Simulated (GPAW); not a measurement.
Planning a run of GPAW 26.7.0 on H (I4/mmm). The input:

```python
import json
import numpy as np
from gpaw.mpi import world
from gpaw.response.g0w0 import G0W0

gw = G0W0('full.gpw',
    filename='gw',
    kpts=[0, 18, 29],
    bands=(0, 3),
    ecut=125,
    nbands=109,
    integrate_gamma='WS',
    ppa=True)
gw.calculate()
res = {mode: {k: v for k, v in r.items() if k != 'sigma_eskwn'}
       for mode, r in gw.all_results.items()}

if world.rank == 0:
    with open('result.json', 'w') as f:
        json.dump(res, f, default=lambda x: x.tolist())
```

```sh
mpirun -n 4 gpaw python run.py
```

The stored states that it reads are on a 6×6×6 mesh. The structure is tetragonal, space group I4/mmm (No. 139). Conventional cell: a = 4.318 Å, b = 4.318 Å, c = 3.707 Å, α = 90.00°, β = 90.00°, γ = 90.00°. H has 1 H at 0.74 Å nearest.

**Question.** Estimate wall time and host memory on 4 MPI ranks of Arm Neoverse V2, shared host.

It took 92 s; on shared hardware allow 46 s to 3.1 min. Peak host memory was 0.74 GiB.

The screening grows as filled bands × empty bands × pairs of k points, times the square of the screening basis for the matrix.

[Paths, hosts, dates, memory and timing lines, banners, echoed tables and standing remarks are left out of the program output.]

[Logs are printed without paths, hosts, clocks, repeated set-up lines and the standing remarks that a program may print on its own settings, such as how far it seeks lower states.]

[Runs of the session that timed out or met a known fault of the program may be left out.]

[Hosts, paths, dates, database ids (printed as entryN), source tags and the programs' standing remarks are cut or masked in the printed files.]
